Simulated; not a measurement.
# Meshes and cutoff for the phonons of Be2B (Fm-3m), part 2 of 3

How do the frequencies of Be2B (Fm-3m) move with q mesh, k mesh and cutoff?

DFT PBEsol, scalar-relativistic, plane waves, PAW; PAW set soft_1.

So far, highest frequency on the path or at a solved wavevector (cm⁻¹): step 3 (the dispersion) 721; step 4 (q mesh 2×2×2) 704; step 5 (k-mesh 18×18×18, q mesh 3×3×3) 713. The relaxed cell has a = 4.553 Å (conventional setting).

### Step 6. Another k mesh, k-mesh 6×6×6, q mesh 2×2×2

The k mesh is changed to 6×6×6 on a small fixed q mesh, to find the coarsest that serves.

Contents of input.yaml:

```yaml
crystal:
  lattice:
    - [0.0, 2.2763530371, 2.2763530371]
    - [2.2763530371, 0.0, 2.2763530371]
    - [2.2763530371, 2.2763530371, 0.0]
  atoms:
    - { symbol: Be, position: [0.25, 0.25, 0.25] }
    - { symbol: Be, position: [0.75, 0.75, 0.75] }
    - { symbol: B, position: [0.0, 0.0, 0.0] }
kpoints:
  mp_grid: { grid: [6, 6, 6] }
hamiltonian:
  xc: pbesol
  pseudopotentials: { kind: paw, paw: { folder: soft_1 }, xc_functional: pbe }
scf:
  occupations: { method: methfessel_paxton, width: 0.2 }
output:
  eigenvalues: true
phonons:
  method: dfpt
  qmesh: [2, 2, 2]
  temperatures: { t_max: 1000, t_step: 50 }
  qpath:
    path:
      - [[0.0, 0.0, 0.0], [0.5, 0.0, 0.5], [0.625, 0.25, 0.625]]
      - [[0.375, 0.375, 0.75], [0.0, 0.0, 0.0], [0.5, 0.5, 0.5], [0.5, 0.25, 0.75], [0.5, 0.0, 0.5]]
    npoints: 10
```

Command:

```
$ dft run input.yaml --threads 4 --pin off --max-ram 10240MiB --backend cpu --events-out ev --progress --plain --runs-dir out
```

Numbers of over 12 decimals in the logs are rounded to 6 here.

What it wrote:

```text
[...]
Crystal: 3 atoms, lattice volume = 23.591 Å³
Basis set: ecut = 420 eV, 459 PW (Γ), exchange–correlation on 48×48×48 points (8 copies of the dense FFT grid, shifted against one another)
Bands: 8, of which v1, the nominal top of the filled ones, is band 4 counted from 1 (3 counted from 0)
Symmetry: 48 space group operations
k-points: 16 of 216
[...]
SCF iter   1: F=—  HF=-333.518006 eV  |F-HF|=—  |Δ(HF+E_count)|=         —  Δρ=4.82e-2  dr2=8.15e-1  ethr=3.10e-3  ⟨swp⟩=5.1  Hψ=886  notcnv=0
[...]
SCF iter   7: F=-333.224519 eV  HF=-333.224519 eV  |F-HF|=2.84e-13  |Δ(HF+E_count)|=  1.07e-10  S|Δr|=    0.00e0  Δρ=7.34e-8  dr2=5.63e-13  ethr=1.00e-12  ⟨swp⟩=5.9  Hψ=453  notcnv=0
SCF 1 converged in 7 iterations: F = -333.224519 eV  dr2 = 5.63e-13
[...]
SCF converged after 7 iterations
[...]
Free energy (F): -333.224519 eV
[...]
Internal energy: -333.214883 eV  (E = F + TS)
E sigma→0 (E₀):  -333.222110 eV
Entropy (-TS):   -0.009636 eV (-3.212 meV/atom)
Fermi energy:    7.138703 eV
[...]
--- Band table (eV; the first three rows and the last of 16) ---
[...]
ASR residual: 1.888e-5 → 0.000e0 eV/Å²; symmetrization residual: 2.734e-8 eV/Å²
  ASR residual per site (eV/Å²): 7.32e-6 7.32e-6 1.89e-5
  Γ frequencies (cm⁻¹): 0.00 0.00 0.00 441.32 441.32 441.32 698.55 698.55 698.55
--- Phonons (arbitrary-q DFPT): 3 irreducible q on the 2×2×2 mesh ---
[...]
interpolated dispersion: 62 rows × 9 modes
[...]
```

The job ended after 1.9 s (4 threads of AMD EPYC 7R13 (Zen 3), shared host; peak memory 0.45 GiB; 6.1 s of CPU time).

The run finished; it serves as a test, and its numbers are not taken as the result.

### Step 7. Another k mesh, k-mesh 8×8×8, q mesh 2×2×2

The k mesh is changed to 8×8×8 on a small fixed q mesh, to find the coarsest that serves.

Changes to input.yaml since step 6:

```diff
@@ -10,3 +10,3 @@
 kpoints:
-  mp_grid: { grid: [6, 6, 6] }
+  mp_grid: { grid: [8, 8, 8] }
 hamiltonian:
```

What it wrote:

```text
[...]
Crystal: 3 atoms, lattice volume = 23.591 Å³
Basis set: ecut = 420 eV, 459 PW (Γ), exchange–correlation on 48×48×48 points (8 copies of the dense FFT grid, shifted against one another)
Bands: 8, of which v1, the nominal top of the filled ones, is band 4 counted from 1 (3 counted from 0)
Symmetry: 48 space group operations
k-points: 29 of 512
[...]
SCF iter   1: F=—  HF=-333.520456 eV  |F-HF|=—  |Δ(HF+E_count)|=         —  Δρ=4.84e-2  dr2=8.19e-1  ethr=3.10e-3  ⟨swp⟩=5.2  Hψ=1624  notcnv=0
[...]
SCF iter   7: F=-333.224311 eV  HF=-333.224311 eV  |F-HF|=3.41e-13  |Δ(HF+E_count)|=  1.20e-10  S|Δr|=    0.00e0  Δρ=7.45e-8  dr2=7.00e-13  ethr=1.00e-12  ⟨swp⟩=6.3  Hψ=835  notcnv=0
SCF 1 converged in 7 iterations: F = -333.224311 eV  dr2 = 7.00e-13
[...]
SCF converged after 7 iterations
[...]
Free energy (F): -333.224311 eV
[...]
Internal energy: -333.225872 eV  (E = F + TS)
E sigma→0 (E₀):  -333.224701 eV
Entropy (-TS):   0.001561 eV (0.520 meV/atom)
Fermi energy:    6.872175 eV
[...]
--- Band table (eV; the first three rows and the last of 29) ---
[...]
ASR residual: 1.680e-5 → 0.000e0 eV/Å²; symmetrization residual: 2.156e-7 eV/Å²
  ASR residual per site (eV/Å²): 1.84e-6 1.84e-6 1.68e-5
  Γ frequencies (cm⁻¹): 0.00 0.00 0.00 543.39 543.39 543.39 705.70 705.70 705.70
--- Phonons (arbitrary-q DFPT): 3 irreducible q on the 2×2×2 mesh ---
[...]
interpolated dispersion: 62 rows × 9 modes
[...]
```

Run time: 3.2 s. Hardware: 4 threads; peak memory 0.47 GiB; 10 s of CPU time.

The run finished; it serves as a test, and its numbers are not taken as the result.

### Step 8. Another k mesh, k-mesh 12×12×12, q mesh 2×2×2

The k mesh is changed to 12×12×12 on a small fixed q mesh, to find the coarsest that serves.

Changes to input.yaml since step 7:

```diff
@@ -10,3 +10,3 @@
 kpoints:
-  mp_grid: { grid: [8, 8, 8] }
+  mp_grid: { grid: [12, 12, 12] }
 hamiltonian:
```

What it wrote:

```text
[...]
Crystal: 3 atoms, lattice volume = 23.591 Å³
Basis set: ecut = 420 eV, 459 PW (Γ), exchange–correlation on 48×48×48 points (8 copies of the dense FFT grid, shifted against one another)
Bands: 8, of which v1, the nominal top of the filled ones, is band 4 counted from 1 (3 counted from 0)
Symmetry: 48 space group operations
k-points: 72 of 1728
[...]
Fermi energy:    6.929387 eV
[...]
--- Band table (eV; the first three rows and the last of 72) ---
[...]
ASR residual: 2.114e-5 → 0.000e0 eV/Å²; symmetrization residual: 6.559e-8 eV/Å²
  ASR residual per site (eV/Å²): 2.29e-6 2.29e-6 2.11e-5
  Γ frequencies (cm⁻¹): 0.00 0.00 0.00 506.23 506.23 506.23 710.23 710.23 710.23
--- Phonons (arbitrary-q DFPT): 3 irreducible q on the 2×2×2 mesh ---
[...]
interpolated dispersion: 62 rows × 9 modes
[...]
[key lines of the parts left out:]
SCF converged after 7 iterations
Free energy (F): -333.215857 eV
```

Run time: 6.9 s. Hardware: 4 threads; peak memory 0.62 GiB; 25 s of CPU time.

The highest optical mode at the zone centre (no LO-TO term) is 710.2 cm⁻¹, +6.1 cm⁻¹ against the base run.

### Step 9. Another k mesh, q mesh 2×2×2

The k mesh is changed to 16×16×16 on a small fixed q mesh, to find the coarsest that serves.

Changes to input.yaml since step 8:

```diff
@@ -10,3 +10,3 @@
 kpoints:
-  mp_grid: { grid: [12, 12, 12] }
+  mp_grid: { grid: [16, 16, 16] }
 hamiltonian:
```

What it wrote:

```text
[...]
Crystal: 3 atoms, lattice volume = 23.591 Å³
Basis set: ecut = 420 eV, 459 PW (Γ), exchange–correlation on 48×48×48 points (8 copies of the dense FFT grid, shifted against one another)
Bands: 8, of which v1, the nominal top of the filled ones, is band 4 counted from 1 (3 counted from 0)
Symmetry: 48 space group operations
k-points: 145 of 4096
[...]
Fermi energy:    6.924932 eV
[...]
--- Band table (eV; the first three rows and the last of 145) ---
[...]
ASR residual: 2.353e-5 → 0.000e0 eV/Å²; symmetrization residual: 1.335e-7 eV/Å²
  ASR residual per site (eV/Å²): 3.71e-6 3.71e-6 2.35e-5
  Γ frequencies (cm⁻¹): 0.00 0.00 0.00 512.15 512.15 512.15 704.14 704.14 704.14
--- Phonons (arbitrary-q DFPT): 3 irreducible q on the 2×2×2 mesh ---
[...]
interpolated dispersion: 62 rows × 9 modes
[...]
[key lines of the parts left out:]
SCF converged after 7 iterations
Free energy (F): -333.216153 eV
```

Run time: 15 s. Hardware: 4 threads; peak memory 0.86 GiB; 53 s of CPU time.

The highest optical mode at the zone centre (no LO-TO term) is 704.1 cm⁻¹, +0.0 cm⁻¹ against the base run.

### Step 10. Another k mesh, k-mesh 24×24×24, q mesh 2×2×2

The k mesh is changed to 24×24×24 on a small fixed q mesh, to find the coarsest that serves.

Changes to input.yaml since step 9:

```diff
@@ -10,3 +10,3 @@
 kpoints:
-  mp_grid: { grid: [16, 16, 16] }
+  mp_grid: { grid: [24, 24, 24] }
 hamiltonian:
```

What it wrote:

```text
[...]
Crystal: 3 atoms, lattice volume = 23.591 Å³
Basis set: ecut = 420 eV, 459 PW (Γ), exchange–correlation on 48×48×48 points (8 copies of the dense FFT grid, shifted against one another)
Bands: 8, of which v1, the nominal top of the filled ones, is band 4 counted from 1 (3 counted from 0)
Symmetry: 48 space group operations
k-points: 413 of 13824
[...]
Fermi energy:    6.919797 eV
[...]
--- Band table (eV; the first three rows and the last of 413) ---
[...]
ASR residual: 2.072e-5 → 0.000e0 eV/Å²; symmetrization residual: 7.160e-8 eV/Å²
  ASR residual per site (eV/Å²): 4.81e-6 4.81e-6 2.07e-5
  Γ frequencies (cm⁻¹): 0.00 0.00 0.00 509.21 509.21 509.21 703.10 703.10 703.10
--- Phonons (arbitrary-q DFPT): 3 irreducible q on the 2×2×2 mesh ---
[...]
interpolated dispersion: 62 rows × 9 modes
[...]
[key lines of the parts left out:]
SCF converged after 7 iterations
Free energy (F): -333.216077 eV
```

Run time: 45 s. Hardware: 4 threads; peak memory 1.9 GiB; 2.8 min of CPU time.

The highest optical mode at the zone centre (no LO-TO term) is 703.1 cm⁻¹, -1.0 cm⁻¹ against the base run.

### Step 11. The series together

Times are for 4 threads of AMD EPYC 7R13 (Zen 3), shared host. The runs compared:

| no. | k-mesh | lowest mode on the q mesh (acoustic modes at Γ apart) (cm⁻¹) | highest frequency on the path or at a solved wavevector (cm⁻¹) | time | memory (GiB) |
| --- | --- | --- | --- | --- | --- |
| 1 | 12×12×12 | 331.5 | 710.2 | 6.9 s | 0.62 |
| 2 | 16×16×16 | 331.7 | 704.1 | 15 s | 0.86 |
| 3 | 24×24×24 | 331.6 | 705.6 | 45 s | 1.9 |

The runs together. Phonon density of states against wavenumber; read off at these points; values in 1/cm⁻¹/cell:

| wavenumber (cm⁻¹) | 12×12×12 | 16×16×16 | 24×24×24 |
| --- | --- | --- | --- |
| 5 | 0 | 0 | 0 |
| 35 | 6.0e-5 | 6.0e-5 | 6.0e-5 |
| 75 | 3.5e-4 | 3.5e-4 | 3.5e-4 |
| 105 | 6.9e-4 | 6.8e-4 | 6.8e-4 |
| 145 | 0.00133 | 0.00132 | 0.00132 |
| 175 | 0.00198 | 0.00196 | 0.00196 |
| 205 | 0.0028 | 0.00275 | 0.00276 |
| 245 | 0.00421 | 0.00415 | 0.00416 |
| 275 | 0.00566 | 0.00558 | 0.0056 |
| 305 | 0.0078 | 0.00767 | 0.00771 |
| 345 | 0.0126 | 0.0125 | 0.0125 |
| 375 | 0.0128 | 0.0127 | 0.0127 |
| 415 | 0.0137 | 0.0133 | 0.0137 |
| 445 | 0.0044 | 0.00481 | 0.00455 |
| 475 | 0.0363 | 0.0390 | 0.0366 |
| 485 | 0.0622 | 0.0604 | 0.0636 |
| 515 | 0.0446 | 0.0428 | 0.0443 |
| 545 | 0.0351 | 0.0392 | 0.0379 |
| 575 | 0 | 0 | 0 |
| 615 | 0 | 0 | 0 |
| 645 | 0.00107 | 0 | 9.0e-5 |
| 685 | 0.0794 | 0.0974 | 0.0889 |
| 695 | 0.0819 | 0.0916 | 0.102 |
| 715 | 2.1e-4 | - | - |

The runs together, line C_V. Table of C_V by temperature; values in J/mol-atom/K:

```csv
temperature (K),12×12×12,16×16×16 = 24×24×24
0,0,0
50,0.203,0.2
100,1.86,1.85
150,5.36,5.35
200,9.24,9.24
250,12.6,12.6
300,15.2,15.2
350,17.1,17.1
400,18.6,18.6
450,19.7,19.7
500,20.6,20.6
550,21.2,21.2
600,21.8,21.8
650,22.2,22.2
700,22.6,22.6
750,22.8,22.8
800,23.1,23.1
850,23.3,23.3
900,23.5,23.5
950,23.6,23.6
1000,23.7,23.7
```

### Step 12. Another cutoff, cutoff 170 eV, q mesh 2×2×2

The cutoff is set to 170 eV on a small fixed q mesh.

Changes to input.yaml since step 10:

```diff
@@ -10,3 +10,3 @@
 kpoints:
-  mp_grid: { grid: [24, 24, 24] }
+  mp_grid: { grid: [16, 16, 16] }
 hamiltonian:
@@ -27 +27,3 @@
     npoints: 10
+basis:
+  ecutwfc: 170
```

What it wrote:

```text
Warning: basis.ecutwfc = 170 eV is below the records' recommended 420 eV, and the density's cutoff is lower with it unless basis.ecutrho_ratio is high enough to keep the records' density cutoff: compare with a run at a higher cutoff
[...]
Crystal: 3 atoms, lattice volume = 23.591 Å³
Basis set: ecut = 170 eV, 113 PW (Γ), exchange–correlation on 30×30×30 points (8 copies of the dense FFT grid, shifted against one another)
Bands: 8, of which v1, the nominal top of the filled ones, is band 4 counted from 1 (3 counted from 0)
Symmetry: 48 space group operations
k-points: 145 of 4096
[...]
SCF iter   1: F=—  HF=-332.257739 eV  |F-HF|=—  |Δ(HF+E_count)|=         —  Δρ=4.37e-2  dr2=5.96e-1  ethr=3.10e-3  ⟨swp⟩=5.2  Hψ=7955  notcnv=0
[...]
SCF iter   7: F=-332.030646 eV  HF=-332.030646 eV  |F-HF|=1.48e-12  |Δ(HF+E_count)|=  1.12e-10  S|Δr|=    0.00e0  Δρ=1.07e-7  dr2=2.91e-12  ethr=1.00e-12  ⟨swp⟩=5.8  Hψ=4047  notcnv=0
SCF 1 converged in 7 iterations: F = -332.030646 eV  dr2 = 2.91e-12
[...]
SCF converged after 7 iterations
[...]
Free energy (F): -332.030646 eV
[...]
Internal energy: -332.030177 eV  (E = F + TS)
E sigma→0 (E₀):  -332.030529 eV
Entropy (-TS):   -0.000470 eV (-0.157 meV/atom)
Fermi energy:    7.070416 eV
[...]
--- Band table (eV; the first three rows and the last of 145) ---
[...]
ASR residual: 3.313e-4 → 0.000e0 eV/Å²; symmetrization residual: 5.310e-8 eV/Å²
  ASR residual per site (eV/Å²): 3.31e-4 3.31e-4 2.90e-4
  Γ frequencies (cm⁻¹): 0.00 0.00 0.00 555.74 555.74 555.74 776.38 776.38 776.38
--- Phonons (arbitrary-q DFPT): 3 irreducible q on the 2×2×2 mesh ---
[...]
interpolated dispersion: 62 rows × 9 modes
[...]
```

Elapsed: 6.3 s, on 4 threads; peak memory 0.61 GiB; 22 s of CPU time.

The run finished; it serves as a test, and its numbers are not taken as the result.

### Step 13. Another cutoff, cutoff 230 eV, q mesh 2×2×2

The cutoff is set to 230 eV on a small fixed q mesh.

Changes to input.yaml since step 12:

```diff
@@ -28,2 +28,2 @@
 basis:
-  ecutwfc: 170
+  ecutwfc: 230
```

What it wrote:

```text
[...]
Crystal: 3 atoms, lattice volume = 23.591 Å³
Basis set: ecut = 230 eV, 169 PW (Γ), exchange–correlation on 32×32×32 points (8 copies of the dense FFT grid, shifted against one another)
Bands: 8, of which v1, the nominal top of the filled ones, is band 4 counted from 1 (3 counted from 0)
Symmetry: 48 space group operations
k-points: 145 of 4096
[...]
SCF iter   1: F=—  HF=-333.177754 eV  |F-HF|=—  |Δ(HF+E_count)|=         —  Δρ=4.69e-2  dr2=7.58e-1  ethr=3.10e-3  ⟨swp⟩=5.3  Hψ=8030  notcnv=0
[...]
SCF iter   7: F=-332.898898 eV  HF=-332.898898 eV  |F-HF|=1.71e-13  |Δ(HF+E_count)|=  9.29e-11  S|Δr|=    0.00e0  Δρ=5.95e-8  dr2=4.98e-13  ethr=1.00e-12  ⟨swp⟩=5.9  Hψ=4119  notcnv=0
SCF 1 converged in 7 iterations: F = -332.898898 eV  dr2 = 4.98e-13
[...]
SCF converged after 7 iterations
[...]
Free energy (F): -332.898898 eV
[...]
Internal energy: -332.898417 eV  (E = F + TS)
E sigma→0 (E₀):  -332.898778 eV
Entropy (-TS):   -0.000481 eV (-0.160 meV/atom)
Fermi energy:    6.978533 eV
[...]
--- Band table (eV; the first three rows and the last of 145) ---
[...]
ASR residual: 3.656e-4 → 0.000e0 eV/Å²; symmetrization residual: 1.054e-7 eV/Å²
  ASR residual per site (eV/Å²): 3.66e-4 3.66e-4 2.02e-4
  Γ frequencies (cm⁻¹): 0.00 0.00 0.00 508.72 508.72 508.72 710.85 710.85 710.85
--- Phonons (arbitrary-q DFPT): 3 irreducible q on the 2×2×2 mesh ---
[...]
interpolated dispersion: 62 rows × 9 modes
[...]
```

It took 8.1 s on 4 threads; peak memory 0.64 GiB.

The run finished; it serves as a test, and its numbers are not taken as the result.

(Part 2 of 3 ends here.)

[Logs are printed without paths, hosts, clocks, repeated set-up lines and the standing remarks that a program may print on its own settings, such as how far it seeks lower states.]

[Hosts, paths, dates, database ids (printed as entryN), source tags and the programs' standing remarks are cut or masked in the printed files.]
